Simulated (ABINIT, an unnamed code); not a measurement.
# TePb (Fm-3m): elastic constants by linear response, part 2 of 3

How stiff is TePb (Fm-3m), and how do its ions respond?

ABINIT 10.8.3; DFT LDA, scalar-relativistic, plane waves, PseudoDojo norm-conserving pseudopotentials.

So far. Step 3 (Relaxation): The volume changes by -3.7 % in this run and stands -3.7 % from the first cell. The relaxed cell has a = 6.382 Å (conventional setting).

## (6) Zone-centre response

The derivative of the wavefunctions by k comes first, since the response to a field is built on it; then the field and the displacements that symmetry doesn't supply are solved at q = 0. Strain perturbations add the elastic tensor; with an inversion centre the piezoelectric one vanishes.

It reads the wavefunctions written in step 4.

Contents of dfpt_gamma.abi:

```
ndtset 2

# common to the responses
getwfk_filepath "gso_WFK"
kptopt 2
nqpt 1
qpt 0.0 0.0 0.0
asr 0
chneut 0

# d/dk
rfelfd1 2
rfdir1 1 1 1
iscf1 -3
tolwfr1 1.0d-20

# displacements, field, strain
rfphon2 1
rfatpol2 1 2
rfdir2 1 1 1
rfelfd2 3
getddk2 1
rfstrs2 3
tolvrs2 1.0d-10
prtwf2 0

# basis, mesh and filling
ecut 42.0
ecutsm 3.0
ngkpt 6 6 6
nshiftk 1
shiftk 0.0 0.0 0.0
istwfk *1
occopt 1
nband 15
nstep 100
diemac 9.0
prtebands 0
prtgsr 0

# cell and atoms
acell 3*1.0 Angstrom
rprim 
    -3.190964088 0.0 3.190964088
    0.0 3.190964088 3.190964088
    -3.190964088 3.190964088 0.0
ntypat 2
znucl 52 82
natom 2
typat 1 2
xred 
    0.5 0.5 0.5
    0.0 0.0 0.0
pp_dirpath "./pseudo"
pseudos "Te.upf, Pb.upf"
```

Started as:

```bash
OMP_NUM_THREADS=1 mpirun -n 8 abinit dfpt_gamma.abi > dfpt_gamma.log
```

Numbers of over 12 decimals in the logs are rounded to 6 here.

dfpt_gamma.abo, the main output file:

```text
[banners, grids, parts of the stress and lines that vanish by symmetry left out]
- input  file    -> dfpt_gamma.abi
- output file    -> dfpt_gamma.abo
- root for input  files -> dfpt_gammai
[...]
DATASET    1 : space group Fm -3 m (#225); Bravais cF (face-center cubic)
[...]
nfft =      125000          nkpt =         112
[...]
DATASET    2 : space group Fm -3 m (#225); Bravais cF (face-center cubic)
[...]
nfft =      125000          nkpt =         112
[...]
== DATASET  1 ==================================================================
[...]
cutoff_energies: {ecut:  42.0, pawecutdg:  -1.0, }
[...]
- 82.00000  14.00000  180309                  znucl, zion, pspdat
[...]
Perturbation : derivative vs k along direction   1
[...]
-ETOT  1  -57.150265383658     -5.715E+01 7.839E-01 0.000E+00
 ETOT  2  -57.247649805649     -9.738E-02 1.381E-02 0.000E+00
 ETOT  3  -57.249799055433     -2.149E-03 2.026E-02 0.000E+00
 ETOT  4  -57.250021438128     -2.224E-04 2.735E-04 0.000E+00
 ETOT  5  -57.250054175506     -3.274E-05 5.614E-04 0.000E+00
[...]
At SCF step   34   max residual=  9.97E-21 < tolwfr=  1.00E-20 =>converged.
[...]
Perturbation : derivative vs k along direction   2
[...]
-ETOT  1  -57.150258140612     -5.715E+01 7.839E-01 0.000E+00
[...]
At SCF step   34   max residual=  9.97E-21 < tolwfr=  1.00E-20 =>converged.
[...]
Perturbation : derivative vs k along direction   3
[...]
-ETOT  1  -57.150265378999     -5.715E+01 7.839E-01 0.000E+00
[...]
At SCF step   34   max residual=  9.97E-21 < tolwfr=  1.00E-20 =>converged.
[...]
1        1       2.9124449600   -0.0000000000
     1        2      -1.4562224800   -0.0000000000
     1        3      -1.4562224800    0.0000000000
     2        1      -1.4562224800   -0.0000000000
     2        2       2.9124449600    0.0000000000
     2        3       1.4562224800   -0.0000000000
     3        1      -1.4562224800    0.0000000000
     3        2       1.4562224800   -0.0000000000
     3        3       2.9124449600   -0.0000000000
[...]
== DATASET  2 ==================================================================
[...]
cutoff_energies: {ecut:  42.0, pawecutdg:  -1.0, }
[...]
Perturbation : displacement of atom   1   along direction   1
[...]
-ETOT  1   7.142933     -3.611E+04 4.314E+01 1.850E+02
[...]
At SCF step   15       vres2   =  1.85E-11 < tolvrs=  1.00E-10 =>converged.
[...]
Perturbation : displacement of atom   2   along direction   1
[...]
-ETOT  1   4.473461     -1.372E+04 2.012E+01 3.927E+02
[...]
At SCF step   16       vres2   =  9.15E-11 < tolvrs=  1.00E-10 =>converged.
[...]
Perturbation : homogeneous electric field along direction   1
[...]
-ETOT  1  -952.43731319593     -9.524E+02 3.872E+02 1.541E+05
[...]
At SCF step   24       vres2   =  2.30E-11 < tolvrs=  1.00E-10 =>converged.
[...]
-ETOT  1   34.281751714987     -2.344E+02 1.449E+01 1.388E+05
[...]
At SCF step   11       vres2   =  7.04E-11 < tolvrs=  1.00E-10 =>converged.
[...]
-ETOT  1   34.283094914317     -2.344E+02 1.449E+01 1.388E+05
[...]
-ETOT  1   34.281152541119     -2.344E+02 1.449E+01 1.388E+05
[...]
-ETOT  1   3.405669     -1.449E+02 6.859E+00 9.872E+03
[...]
-ETOT  1   3.404741     -1.449E+02 6.859E+00 9.871E+03
[...]
At SCF step   10       vres2   =  5.63E-12 < tolvrs=  1.00E-10 =>converged.
[...]
-ETOT  1   3.404995     -1.449E+02 6.859E+00 9.872E+03
[...]
ETOT  9  0.234022     -5.366E-11 5.089E-11 1.035E-09
 ETOT 10  0.234022     -2.444E-12 7.324E-12 5.487E-12
 At SCF step   10       vres2   =  5.49E-12 < tolvrs=  1.00E-10 =>converged.
[...]
Dielectric tensor, in cartesian coordinates,
[...]
1    4   1    4        36.3336334383        -0.0000000000
   1    4   2    4         0.0000000000        -0.0000000000
   1    4   3    4         0.0000000000        -0.0000000000
   2    4   1    4         0.0000000000        -0.0000000000
   2    4   2    4        36.3336334383        -0.0000000000
   2    4   3    4        -0.0000000000        -0.0000000000
   3    4   1    4         0.0000000000        -0.0000000000
   3    4   2    4        -0.0000000000        -0.0000000000
   3    4   3    4        36.3336334383        -0.0000000000
  Effective charges, in cartesian coordinates,
[...]
1    1   1    4        -5.6729230954         0.0000000000
   2    1   1    4         0.0000000000         0.0000000000
   3    1   1    4        -0.0000000000         0.0000000000
   1    2   1    4         5.6276844968         0.0000000000
   2    2   1    4        -0.0000000000         0.0000000000
[...]
Effective charges, in cartesian coordinates,
[...]
Rigid-atom elastic tensor , in cartesian coordinates,
[...]
Rigid-atom proper piezoelectric tensor, in cartesian coordinates,
[...]
2    4   2    6         0.0000000000         0.0000000000
   2    4   3    6         0.0000000000         0.0000000000
   3    4   1    5         0.0000000000         0.0000000000
   3    4   2    5         0.0000000000         0.0000000000
   3    4   3    5         0.0000000000         0.0000000000
   3    4   1    6         0.0000000000         0.0000000000
   3    4   2    6         0.0000000000         0.0000000000
   3    4   3    6         0.0000000000         0.0000000000
  Phonon wavevector (reduced coordinates) :  0.00000  0.00000  0.00000
 Phonon energies in Hartree :
[...]
Phonon frequencies in cm-1    :
-  3.554429E-01  3.554430E-01  3.554434E-01  3.620275E+01  3.620275E+01
-  3.620275E+01
  Phonon at Gamma, with non-analyticity in the
[...]
Phonon energies in Hartree :
[...]
Phonon frequencies in cm-1    :
-  3.554429E-01  3.554430E-01  3.777868E-01  3.620275E+01  3.620275E+01
-  9.875472E+01
  Phonon at Gamma, with non-analyticity in the
[...]
Phonon energies in Hartree :
[...]
Phonon frequencies in cm-1    :
-  3.554429E-01  3.554434E-01  3.777864E-01  3.620275E+01  3.620275E+01
-  9.875472E+01
  Phonon at Gamma, with non-analyticity in the
[...]
Phonon energies in Hartree :
[...]
Phonon frequencies in cm-1    :
-  3.554430E-01  3.554434E-01  3.777863E-01  3.620275E+01  3.620275E+01
-  9.875472E+01
[...]
fcart2     0.0000000000E+00  0.0000000000E+00  0.0000000000E+00
           strten2     0.0000000000E+00  0.0000000000E+00  0.0000000000E+00
================================================================================
```

Hardware: 8 MPI ranks of Arm Neoverse V2, shared host.

Read from the output:

- miss of the charge sum rule: 0.04524 e
- largest acoustic frequency at the zone centre before the sum rule: 0.36 cm⁻¹
- highest optical zone-centre mode (no LO-TO term): 36.2 cm⁻¹
- lowest optical zone-centre mode: 36.2 cm⁻¹
- mean high-frequency dielectric constant: 36.33
- largest Born charge in size (third of the trace): 5.673 e

Born charge (rows field, columns displacement), before the sum rule (e), principal values of the symmetric part by kind of site:

```tsv
atom	atoms with these values	low	middle	high	mean
Te1	1	-5.67	-5.67	-5.67	-5.67
Pb2	1	5.63	5.63	5.63	5.63
```

In full for Te1:

```
-5.67  0.00  0.00
 0.00 -5.67  0.00
 0.00  0.00 -5.67
```

High-frequency dielectric tensor:

```
36.33  0.00  0.00
 0.00 36.33  0.00
 0.00  0.00 36.33
```

The acoustic modes at Γ come out as far as 0.4 cm⁻¹ from zero, where they should vanish, a small numerical error; the Born charges miss their sum rule by 0.045 e, which is fair.

## (7) Modes with the sum rule

anaddb reads the merged derivatives, imposes the acoustic sum rule and charge neutrality, and adds the LO-TO term along chosen directions. Relaxed-ion constants follow from the clamped ones, the internal strain and the force constants.

Contents of anaddb.abi:

```
ddb_filepath "gamma_DDB"
output_file "anaddb.abo"
outdata_prefix "anaddb"
asr 1
chneut 1
enunit 2
eivec 1
nph1l 1
qph1l 0.0 0.0 0.0 1.0
dieflag 3
nph2l 3
qph2l 
    1.0 0.0 0.0 0.0
    0.0 0.0 1.0 0.0
    1.0 1.0 1.0 0.0
elaflag 3
instrflag 1
```

Contents of mrgddb.in:

```
gamma_DDB
merged
2
dfpt_gammao_DS2_DDB
gso_DDB
```

Started as:

```bash
mrgddb < mrgddb.in > mrgddb.log
OMP_NUM_THREADS=1 anaddb anaddb.abi > anaddb.log
```

anaddb.abo, the main output file:

```text
[banners, grids, parts of the stress and lines that vanish by symmetry left out]
-outvars_anaddb: echo values of input variables ----------------------

 Flags :
[...]
Dielectric Tensor and Effective Charges
[...]
Effective charge tensors after
[...]
Phonon wavevector (reduced coordinates) :  0.00000  0.00000  0.00000
 Phonon energies in Hartree :
[...]
Phonon energies in meV     :
-  0.000000E+00  0.000000E+00  0.000000E+00  4.488271E+00  4.488271E+00
-  4.488271E+00
 Phonon frequencies in cm-1    :
-  0.000000E+00  0.000000E+00  0.000000E+00  3.620035E+01  3.620035E+01
-  3.620035E+01
 Phonon frequencies in Thz     :
-  0.000000E+00  0.000000E+00  0.000000E+00  1.085259E+00  1.085259E+00
-  1.085259E+00
 Phonon energies in Kelvin  :
-  0.000000E+00  0.000000E+00  0.000000E+00  5.208422E+01  5.208422E+01
-  5.208422E+01
[...]
-  1  0.00000000E+00  0.00000000E+00  1.28003369E-03
-     0.00000000E+00  0.00000000E+00  0.00000000E+00
-  2  0.00000000E+00  0.00000000E+00  1.28006143E-03
-     0.00000000E+00  0.00000000E+00  0.00000000E+00
[...]
-  1  0.00000000E+00 -1.28003369E-03  0.00000000E+00
-     0.00000000E+00  0.00000000E+00  0.00000000E+00
-  2  0.00000000E+00 -1.28006143E-03  0.00000000E+00
-     0.00000000E+00  0.00000000E+00  0.00000000E+00
[...]
-  1  1.28003369E-03  0.00000000E+00  0.00000000E+00
-     0.00000000E+00  0.00000000E+00  0.00000000E+00
-  2  1.28006143E-03  0.00000000E+00  0.00000000E+00
-     0.00000000E+00  0.00000000E+00  0.00000000E+00
[...]
-  1  0.00000000E+00  0.00000000E+00  1.63117422E-03
-     0.00000000E+00  0.00000000E+00  0.00000000E+00
-  2  0.00000000E+00  0.00000000E+00 -1.00450444E-03
-     0.00000000E+00  0.00000000E+00  0.00000000E+00
[...]
-  1  0.00000000E+00  1.63117422E-03  0.00000000E+00
-     0.00000000E+00  0.00000000E+00  0.00000000E+00
-  2  0.00000000E+00 -1.00450444E-03  0.00000000E+00
-     0.00000000E+00  0.00000000E+00  0.00000000E+00
[...]
-  1  1.63117422E-03  0.00000000E+00  0.00000000E+00
-     0.00000000E+00  0.00000000E+00  0.00000000E+00
-  2 -1.00450444E-03  0.00000000E+00  0.00000000E+00
-     0.00000000E+00  0.00000000E+00  0.00000000E+00
[...]
-     1          0.000000     0.000000     0.000087     0.000087
-     2          0.000000    -0.000087     0.000000     0.000087
-     3          0.000087     0.000000     0.000000     0.000087
-     4         -0.000003     0.000024    -7.774018     7.774018
-     5         -0.000016    -7.774018    -0.000024     7.774018
-     6         -7.774018     0.000016     0.000003     7.774018
[...]
-   1     Real    0.0000E+00  0.0000E+00  2.4575E-14  0.0000E+00  0.0000E+00  0.0000E+00  2.4575E-14
[...]
-   2     Real    0.0000E+00  2.4575E-14  0.0000E+00  0.0000E+00  0.0000E+00  0.0000E+00  2.4575E-14
[...]
-   3     Real    2.4575E-14  0.0000E+00  0.0000E+00  0.0000E+00  0.0000E+00  0.0000E+00  2.4575E-14
[...]
-   4     Real    0.0000E+00  0.0000E+00  2.2178E-04  0.0000E+00  8.4488E-11 -6.8977E-10  2.2178E-04
[...]
-   5     Real    0.0000E+00  2.2178E-04  0.0000E+00  4.6743E-10  0.0000E+00  6.8977E-10  2.2178E-04
[...]
-   6     Real    2.2178E-04  0.0000E+00  0.0000E+00 -4.6743E-10 -8.4489E-11  0.0000E+00  2.2178E-04
[...]
Phonon at Gamma, with non-analyticity in the
[...]
Phonon energies in Hartree :
[...]
Phonon energies in meV     :
-  0.000000E+00  0.000000E+00  0.000000E+00  4.488271E+00  4.488271E+00
-  1.223377E+01
 Phonon frequencies in cm-1    :
-  0.000000E+00  0.000000E+00  0.000000E+00  3.620035E+01  3.620035E+01
-  9.867200E+01
 Phonon frequencies in Thz     :
-  0.000000E+00  0.000000E+00  0.000000E+00  1.085259E+00  1.085259E+00
-  2.958112E+00
 Phonon energies in Kelvin  :
-  0.000000E+00  0.000000E+00  0.000000E+00  5.208422E+01  5.208422E+01
-  1.419670E+02
[...]
-  1  0.00000000E+00  0.00000000E+00  1.28003369E-03
-     0.00000000E+00  0.00000000E+00  0.00000000E+00
-  2  0.00000000E+00  0.00000000E+00  1.28006143E-03
-     0.00000000E+00  0.00000000E+00  0.00000000E+00
[...]
Phonon at Gamma, with non-analyticity in the
[...]
Phonon energies in Hartree :
[...]
Phonon energies in meV     :
-  0.000000E+00  0.000000E+00  0.000000E+00  4.488271E+00  4.488271E+00
-  1.223377E+01
 Phonon frequencies in cm-1    :
-  0.000000E+00  0.000000E+00  0.000000E+00  3.620035E+01  3.620035E+01
-  9.867200E+01
 Phonon frequencies in Thz     :
-  0.000000E+00  0.000000E+00  0.000000E+00  1.085259E+00  1.085259E+00
-  2.958112E+00
 Phonon energies in Kelvin  :
-  0.000000E+00  0.000000E+00  0.000000E+00  5.208422E+01  5.208422E+01
-  1.419670E+02
[...]
Phonon at Gamma, with non-analyticity in the
[...]
Phonon energies in Hartree :
[...]
Phonon energies in meV     :
-  0.000000E+00  0.000000E+00  0.000000E+00  4.488271E+00  4.488271E+00
-  1.223377E+01
 Phonon frequencies in cm-1    :
-  0.000000E+00  0.000000E+00  0.000000E+00  3.620035E+01  3.620035E+01
-  9.867200E+01
 Phonon frequencies in Thz     :
-  0.000000E+00  0.000000E+00  0.000000E+00  1.085259E+00  1.085259E+00
-  2.958112E+00
 Phonon energies in Kelvin  :
-  0.000000E+00  0.000000E+00  0.000000E+00  5.208422E+01  5.208422E+01
-  1.419670E+02
[...]
-  1  2.58573307E-04 -1.18334498E-03 -4.13925853E-04
-     0.00000000E+00  0.00000000E+00  0.00000000E+00
-  2  2.58587282E-04 -1.18336226E-03 -4.13926455E-04
-     0.00000000E+00  0.00000000E+00  0.00000000E+00
[...]
-  1  1.25069545E-03  2.14507690E-04  1.68089960E-04
-     0.00000000E+00  0.00000000E+00  0.00000000E+00
-  2  1.25071234E-03  2.14502128E-04  1.68083392E-04
-     0.00000000E+00  0.00000000E+00  0.00000000E+00
[...]
-  1  1.65167549E-04  1.06192679E-03 -1.22709434E-03
-     0.00000000E+00  0.00000000E+00  0.00000000E+00
-  2 -1.01712946E-04 -6.53952325E-04  7.55665271E-04
-     0.00000000E+00  0.00000000E+00  0.00000000E+00
[...]
-  1  1.32156697E-03 -8.03822777E-04 -5.17744191E-04
-     0.00000000E+00  0.00000000E+00  0.00000000E+00
-  2 -8.13843099E-04  4.95007544E-04  3.18835554E-04
-     0.00000000E+00  0.00000000E+00  0.00000000E+00
[...]
Direction                     Dielectric constant
[...]
Elastic Tensor (clamped ion) (unit:10^2GP):
[...]
Elastic Tensor (relaxed ion) (unit:10^2GP):
[...]
-0.0000000   0.0000000  -0.0000000   0.0000000   6.3691030   0.0000000
   0.0000000   0.0000000  -0.0000000  -0.0000000   0.0000000   6.3691030
-
```

Numbers from this step:

```yaml
mean_static_dielectric_constant: 269.9
highest_mode_moved_by_the_lo_to_term: 98.67 cm⁻¹
```

No LO-TO term; unit eigenvectors of the mass-weighted matrix, from anaddb's displacements. The modes at Γ (shares of kinetic energy by element, %):

```tsv
mode	frequency (cm⁻¹)	symmetry	Te %	Pb %
1	0.0	acoustic	38	62
2	0.0	acoustic	38	62
3	0.0	acoustic	38	62
4	36.2	T1u	62	38
5	36.2	T1u	62	38
6	36.2	T1u	62	38
```

Displacements in mode 4 (36.2 cm⁻¹), the largest set to 1:
```
Te1  0.00  0.00  1.00
Pb2  0.00  0.00 -0.62
```

Trace of the oscillator strength, degenerate modes summed. Lines of the infrared spectrum (strongest = 100):

```tsv
position (cm⁻¹)	lines merged	IR intensity, relative
36	3	100
```

Static dielectric tensor (ions relaxed, fixed cell):

```
269.9   0.0   0.0
  0.0 269.9   0.0
  0.0   0.0 269.9
```

C, clamped ions (GPa):

```
136.9   5.3   5.3   0.0   0.0   0.0
  5.3 136.9   5.3   0.0   0.0   0.0
  5.3   5.3 136.9   0.0   0.0   0.0
  0.0   0.0   0.0  15.7   0.0   0.0
  0.0   0.0   0.0   0.0  15.7   0.0
  0.0   0.0   0.0   0.0   0.0  15.7
```

C, relaxed ions (GPa):

```
136.9   5.3   5.3   0.0   0.0   0.0
  5.3 136.9   5.3   0.0   0.0   0.0
  5.3   5.3 136.9   0.0   0.0   0.0
  0.0   0.0   0.0  15.7   0.0   0.0
  0.0   0.0   0.0   0.0  15.7   0.0
  0.0   0.0   0.0   0.0   0.0  15.7
```

The rule moves no optical mode by more than 0.1 cm⁻¹.

(Continued in part 3 of 3.)

[Host names and launcher messages were left out of these logs when they were recorded.]

[Logs are printed without paths, hosts, clocks, repeated set-up lines and the standing remarks that a program may print on its own settings, such as how far it seeks lower states.]

[Hosts, paths, dates, database ids (printed as entryN), source tags and the programs' standing remarks are cut or masked in the printed files.]
